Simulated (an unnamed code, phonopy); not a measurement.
Computed results, one entry a study.

```
InAs (F-43m): thermal expansion under pressure
1.0
     0.00000    3.08448    3.08448
     3.08448    0.00000    3.08448
     3.08448    3.08448    0.00000
In As
1 1
Direct
  0.00000 0.00000 0.00000
  0.25000 0.25000 0.25000
# method: DFT RPBE, scalar-relativistic, plane waves, PAW
# program: the unnamed code and phonopy 4.10.0
# settings of one run: cutoff 487.2 eV, 12×12×12 k-mesh, Methfessel-Paxton occupations, smearing width 0.2 eV, search for lower states off, highest temperature 800 K, 4×4×4 q-mesh, PAW set soft 2
# cost: 9 runs, 72 min in all on 8 threads of Arm Neoverse V1, shared host (the runs of this entry)
# notes: The database entry behind the starting cell differs from later determinations by our own check (about 0.4 % short). The program’s warnings: phonon interpolation lacks quadrupole term and thermal expansion settings. C_P at room temperature is 96 % of the classical 3R an atom. In this metal the study includes the electrons’ free energy, which adds a term that grows with temperature, so the heat capacities need not level off at 3R. The program warned that the phonons of some cells were interpolated without the dipole term. This functional closes the gap of a crystal that is a semiconductor, so the runs use smearing; [rest of the remark cut]
# settings of these figures: RPBE, 487.2 eV, k 12×12×12, q 4×4×4, 2 GPa
# volume expansion coefficient at 298 K: 17.23 1e-6/K
# C_P at 298 K: 23.92 J/mol-atom/K
# entropy at 298 K: 39.90 J/mol-atom/K
# isothermal bulk modulus at 298 K: 50.44 GPa
# Grüneisen parameter at 298 K: 0.6480
# volume at 298 K: 29.52 Å³/atom
# principal linear expansion coefficients at 298 K: 5.745, 5.745, 5.745 1e-6/K
```

[Logs are printed without paths, hosts, clocks, repeated set-up lines and the standing remarks that a program may print on its own settings, such as how far it seeks lower states.]

[Hosts, paths, dates, database ids (printed as entryN), source tags and the programs' standing remarks are cut or masked in the printed files.]

[A step with changed settings may run another functional than the one named; its input shows which.]
